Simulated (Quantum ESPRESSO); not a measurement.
# BP (F-43m): potentials for phonons

Wanted: the same phonon run on BP (F-43m) at several levels.

Method: DFT LDA, scalar-relativistic, plane waves, PseudoDojo norm-conserving pseudopotentials, in Quantum ESPRESSO 7.5.

**Measured values to reproduce.**

“Thermal expansion coefficients of high thermal conducting BAs and BP materials” (2019, arxiv:1906.04101) reports for BP, zinc blende, by single-crystal XRD (Mo K-alpha) (metal-flux-grown single crystal, 100 K): lattice constant a (cubic a at 100 K) 4.5383 ± 0.0008 Å.

For BP, zinc blende (synthetic BP; powder or crystal not specified, 300 K), “Boron phosphide under pressure: in situ study by Raman scattering and X-ray diffraction” (2015, arxiv:1505.05714) gives, by Raman scattering, 514.5 nm, backscattering: Raman mode (TO at Gamma (T2), ambient spectrum) 794 cm⁻¹ [very weak band; the pressure fit in the same paper quotes about 797 cm-1].

## Step 1: Starting point

It takes space group F-43m (No. 216, cubic). The conventional cell has a = 4.538 Å, b = 4.538 Å, c = 4.538 Å, α = 90.00°, β = 90.00°, γ = 90.00°. B has 4 P at 1.97 Å nearest. P has 4 B at 1.97 Å nearest. Farther neighbours are not listed.

## Step 2: A probe with smearing

Before anything dear is run, a loose run with smearing shows whether this is a metal and how far the cell is from rest.

probe.in reads:

```
 &control
    calculation='scf',
    prefix='x',
    outdir='./tmp',
    pseudo_dir='./pseudo',
    tprnfor=.true.,
    tstress=.true.,
    verbosity='high',
 /
 &system
    ibrav=0,
    nat=2,
    ntyp=2,
    ecutwfc=68.0,
    occupations='smearing',
    smearing='gaussian',
    degauss=0.01,
 /
 &electrons
    conv_thr=1.0d-07,
    mixing_beta=0.7,
    electron_maxstep=100,
 /
ATOMIC_SPECIES
 B      10.8100  B.upf
 P      30.9738  P.upf
CELL_PARAMETERS angstrom
     0.000000000    2.269000000    2.269000000
     2.269000000    0.000000000    2.269000000
     2.269000000    2.269000000    0.000000000
ATOMIC_POSITIONS crystal
 B      0.000000000   0.000000000   0.000000000
 P      0.250000000   0.250000000   0.250000000
K_POINTS automatic
 6 6 6 0 0 0
```

Launch:

```bash
$ OMP_NUM_THREADS=1 mpirun -n 4 pw.x -nk 4 -in probe.in > probe.out
```

Output:

```text
[banners, grids, parts of the stress and lines that vanish by symmetry left out]
Program PWSCF v.7.5
     Message from routine setup:
     using ibrav=0 with symmetry is DISCOURAGED, use correct ibrav instead
[...]
kinetic-energy cutoff     =      68.0000  Ry
     charge density cutoff     =     272.0000  Ry
     scf convergence threshold =      1.0E-07
[...]
Exchange-correlation= SLA  PW   NOGX NOGC
                           (   1   4   0   0   0   0   0)
[...]
24 Sym. Ops. (no inversion) found
[...]
(     0          1          0      )
                  (     0          0          1      )
[...]
( -0.0000000  1.0000000  0.0000000 )
                  ( -0.0000000  0.0000000  1.0000000 )
[...]
(     1          0         -1      )
                  (     0          0         -1      )
[...]
(  0.0000000  1.0000000 -0.0000000 )
[...]
(     1         -1          0      )
                  (     0         -1          0      )
[...]
(  0.0000000 -0.0000000  1.0000000 )
                  (  0.0000000 -1.0000000  0.0000000 )
[...]
number of k points=    16  Gaussian smearing, width (Ry)=  0.0100
[...]
End of self-consistent calculation
[...]
the Fermi energy is     9.6472 ev
!    total energy              =     -19.88960831 Ry
[...]
convergence has been achieved in   6 iterations
[...]
atom    1 type  1   force =    -0.00000000    0.00000000    0.00000000
     atom    2 type  2   force =     0.00000000   -0.00000000   -0.00000000
[...]
Total force =     0.000000     Total SCF correction =     0.000000
[...]
total   stress  (Ry/bohr**3)                   (kbar)     P=      -55.82
[...]
XML data file, charge density, pseudopotentials, collected wavefunctions

   JOB DONE.
```

Run time: 1.7 s. Hardware: 4 MPI ranks of Intel Xeon 6975P-C (Granite Rapids), shared host.

This step gave:

```yaml
volume_per_atom: 11.68 Å³
pressure: -5.582 GPa
gap_on_the_k_mesh: 1.314 eV
```

A gap of 1.3 eV opens on this mesh, so the crystal is taken as an insulator; the start stands at -5.6 GPa.

## Step 3: Relaxing the cell and atoms

The harmonic expansion starts where the forces on the atoms vanish, and stress shifts the frequencies, so cell and atoms are relaxed with tight thresholds.

relax.in reads:

```
 &control
    calculation='vc-relax',
    prefix='x',
    outdir='./tmp',
    pseudo_dir='./pseudo',
    tprnfor=.true.,
    tstress=.true.,
    forc_conv_thr=2.0d-05,
    etot_conv_thr=1.0d-07,
    nstep=40,
 /
 &system
    ibrav=0,
    nat=2,
    ntyp=2,
    ecutwfc=68.0,
    occupations='fixed',
    nbnd=6,
 /
 &electrons
    conv_thr=1.0d-11,
    mixing_beta=0.7,
    electron_maxstep=100,
 /
 &ions
 /
 &cell
    press_conv_thr=0.2,
 /
ATOMIC_SPECIES
 B      10.8100  B.upf
 P      30.9738  P.upf
CELL_PARAMETERS angstrom
     0.000000000    2.269000000    2.269000000
     2.269000000    0.000000000    2.269000000
     2.269000000    2.269000000    0.000000000
ATOMIC_POSITIONS crystal
 B      0.000000000   0.000000000   0.000000000
 P      0.250000000   0.250000000   0.250000000
K_POINTS automatic
 8 8 8 0 0 0
```

Launch:

```bash
$ OMP_NUM_THREADS=1 mpirun -n 4 pw.x -nk 4 -in relax.in > relax.out
```

Output:

```text
[banners, grids, parts of the stress and lines that vanish by symmetry left out]
[banner, memory and clock lines left out]
Program PWSCF v.7.5

[...]
kinetic-energy cutoff     =      68.0000  Ry
     charge density cutoff     =     272.0000  Ry
     scf convergence threshold =      1.0E-11
[...]
energy convergence thresh.=      1.0E-07
     force convergence thresh. =      2.0E-05
     press convergence thresh. =      2.0E-01
     Exchange-correlation= SLA  PW   NOGX NOGC
                           (   1   4   0   0   0   0   0)
[...]
24 Sym. Ops. (no inversion) found
[...]
number of k points=    29
[...]
End of self-consistent calculation
[...]
highest occupied, lowest unoccupied level (ev):     9.0237   10.2529
!    total energy              =     -19.89073588 Ry
[...]
convergence has been achieved in  10 iterations
[...]
atom    1 type  1   force =     0.00000000   -0.00000000   -0.00000000
     atom    2 type  2   force =    -0.00000000   -0.00000000   -0.00000000
     Total force =     0.000000     Total SCF correction =     0.000000
[...]
total   stress  (Ry/bohr**3)                   (kbar)     P=      -56.92
[...]
number of bfgs steps    =   0
[...]
CELL_PARAMETERS (angstrom)
[...]
ATOMIC_POSITIONS (crystal)
B               -0.0000000000       -0.0000000000        0.0000000000
P                0.2500000000        0.2500000000        0.2500000000
[...]
New effective cutoffs (rho, wfc):  275.87   69.31
[...]
End of self-consistent calculation
[...]
highest occupied, lowest unoccupied level (ev):     9.4205   10.6208
!    total energy              =     -19.89177285 Ry
[...]
convergence has been achieved in   7 iterations
[...]
atom    1 type  1   force =    -0.00000000   -0.00000000   -0.00000000
     atom    2 type  2   force =     0.00000000    0.00000000    0.00000000
     Total force =     0.000000     Total SCF correction =     0.000000
[...]
total   stress  (Ry/bohr**3)                   (kbar)     P=       -9.29
[...]
number of bfgs steps    =   1
[...]
CELL_PARAMETERS (angstrom)
[...]
ATOMIC_POSITIONS (crystal)
B               -0.0000000000       -0.0000000000        0.0000000000
P                0.2500000000        0.2500000000        0.2500000000
[...]
New effective cutoffs (rho, wfc):  276.90   69.57
[...]
End of self-consistent calculation
[...]
highest occupied, lowest unoccupied level (ev):     9.4975   10.6923
!    total energy              =     -19.89179863 Ry
[...]
convergence has been achieved in   9 iterations
[...]
atom    1 type  1   force =     0.00000000   -0.00000000   -0.00000000
     atom    2 type  2   force =     0.00000000   -0.00000000   -0.00000000
     Total force =     0.000000     Total SCF correction =     0.000000
[...]
total   stress  (Ry/bohr**3)                   (kbar)     P=        0.45
[...]
number of bfgs steps    =   2
[...]
CELL_PARAMETERS (angstrom)
[...]
ATOMIC_POSITIONS (crystal)
B               -0.0000000000        0.0000000000        0.0000000000
P                0.2500000000        0.2500000000        0.2500000000
[...]
New effective cutoffs (rho, wfc):  276.85   69.56
[...]
End of self-consistent calculation
[...]
highest occupied, lowest unoccupied level (ev):     9.4939   10.6890
!    total energy              =     -19.89179869 Ry
[...]
convergence has been achieved in   6 iterations
[...]
atom    1 type  1   force =    -0.00000000    0.00000000   -0.00000000
     atom    2 type  2   force =     0.00000000    0.00000000   -0.00000000
     Total force =     0.000000     Total SCF correction =     0.000000
[...]
total   stress  (Ry/bohr**3)                   (kbar)     P=       -0.00
[...]
bfgs converged in   4 scf cycles and   3 bfgs steps
[...]
End of BFGS Geometry Optimization
     Final enthalpy           =     -19.8917986862 Ry
     File ./tmp/x.bfgs deleted, as requested
[...]
CELL_PARAMETERS (angstrom)
[...]
ATOMIC_POSITIONS (crystal)
B               -0.0000000000        0.0000000000        0.0000000000
P                0.2500000000        0.2500000000        0.2500000000
[...]
Final scf calculation at the relaxed structure.
[...]
kinetic-energy cutoff     =      68.0000  Ry
     charge density cutoff     =     272.0000  Ry
     scf convergence threshold =      1.0E-13
[...]
press convergence thresh. =      2.0E-01
     Exchange-correlation= SLA  PW   NOGX NOGC
                           (   1   4   0   0   0   0   0)
[...]
24 Sym. Ops. (no inversion) found
[...]
number of k points=    29
[...]
c_bands:  1 eigenvalues not converged
     c_bands:  1 eigenvalues not converged
     c_bands:  1 eigenvalues not converged
     c_bands:  1 eigenvalues not converged
[...]
End of self-consistent calculation
[...]
highest occupied, lowest unoccupied level (ev):     9.4938   10.6890
!    total energy              =     -19.89173986 Ry
[...]
convergence has been achieved in  11 iterations
[...]
atom    1 type  1   force =     0.00000000   -0.00000000   -0.00000000
     atom    2 type  2   force =    -0.00000000    0.00000000    0.00000000
     Total force =     0.000000     Total SCF correction =     0.000000
[...]
total   stress  (Ry/bohr**3)                   (kbar)     P=       -0.33
[...]
XML data file, charge density, pseudopotentials, collected wavefunctions
```

The job ended after 5.1 s (4 MPI ranks).

The steps of the relaxation:

```csv
step,energy less that of the first step (eV),largest force (eV/Å),pressure (GPa),volume (Å³)
1,0.0000,0.0000,-5.69,23.36
2,-0.0141,0.0000,-0.93,22.69
3,-0.0145,0.0000,0.04,22.57
4,-0.0145,0.0000,0.00,22.57
5,-0.0137,0.0000,-0.03,22.57
```

```csv
"conventional cell, symmetrised",before,after,change
a (Å),4.538,4.486,-1.1 %
b (Å),4.538,4.486,-1.1 %
c (Å),4.538,4.486,-1.1 %
volume (Å³/atom),11.68,11.29,-3.4 %
```

The relaxed structure:

```
CELL_PARAMETERS angstrom
0.00000 2.24306 2.24306
2.24306 0.00000 2.24306
2.24306 2.24306 0.00000
ATOMIC_POSITIONS crystal
B 0.00000 0.00000 0.00000
P 0.25000 0.25000 0.25000
```

The last row of the table of steps is pw.x's closing run on a basis chosen anew for the final cell, so its energy can jump.

This step gave:

- volume per atom: 11.29 Å³
- pressure: -0.033 GPa
- gap on the k-mesh: 1.195 eV

The volume changes by -3.4 % from the cell with which this run began.

## Step 4: Self-consistent run for the response

Perturbation theory inherits every error of the wavefunctions, so the threshold is set near the limit of the arithmetic. With a gap, occupations are fixed, which also allows the response to an electric field.

scf.in reads:

```
 &control
    calculation='scf',
    prefix='x',
    outdir='./tmp',
    pseudo_dir='./pseudo',
    tprnfor=.true.,
    tstress=.true.,
 /
 &system
    ibrav=0,
    nat=2,
    ntyp=2,
    ecutwfc=68.0,
    occupations='fixed',
    nbnd=6,
 /
 &electrons
    conv_thr=1.0d-12,
    mixing_beta=0.7,
    electron_maxstep=100,
 /
ATOMIC_SPECIES
 B      10.8100  B.upf
 P      30.9738  P.upf
CELL_PARAMETERS angstrom
     0.000000000    2.243060552    2.243060552
     2.243060552    0.000000000    2.243060552
     2.243060552    2.243060552    0.000000000
ATOMIC_POSITIONS crystal
 B      0.000000000   0.000000000   0.000000000
 P      0.250000000   0.250000000   0.250000000
K_POINTS automatic
 8 8 8 0 0 0
```

Launch:

```bash
$ OMP_NUM_THREADS=1 mpirun -n 4 pw.x -nk 4 -in scf.in > scf.out
```

Output:

```text
[banners, grids, parts of the stress and lines that vanish by symmetry left out]
[banner, memory and clock lines left out]
Program PWSCF v.7.5

[...]
kinetic-energy cutoff     =      68.0000  Ry
     charge density cutoff     =     272.0000  Ry
     scf convergence threshold =      1.0E-12
[...]
Exchange-correlation= SLA  PW   NOGX NOGC
                           (   1   4   0   0   0   0   0)
[...]
24 Sym. Ops. (no inversion) found
[...]
number of k points=    29
[...]
End of self-consistent calculation
[...]
highest occupied, lowest unoccupied level (ev):     9.4938   10.6890
!    total energy              =     -19.89173986 Ry
[...]
convergence has been achieved in  10 iterations
[...]
atom    1 type  1   force =     0.00000000   -0.00000000   -0.00000000
     atom    2 type  2   force =     0.00000000    0.00000000    0.00000000
     Total force =     0.000000     Total SCF correction =     0.000000
[...]
total   stress  (Ry/bohr**3)                   (kbar)     P=       -0.33
[...]
XML data file, charge density, pseudopotentials, collected wavefunctions
```

The job ended after 2.2 s (4 MPI ranks).

The cell stands at -0.033 GPa, close enough for phonons.

(Continued in part 2 of 3.)

[Host names and launcher messages were left out of these logs when they were recorded.]

[Logs are printed without paths, hosts, clocks, repeated set-up lines and the standing remarks that a program may print on its own settings, such as how far it seeks lower states.]

[Hosts, paths, dates, database ids (printed as entryN), source tags and the programs' standing remarks are cut or masked in the printed files.]
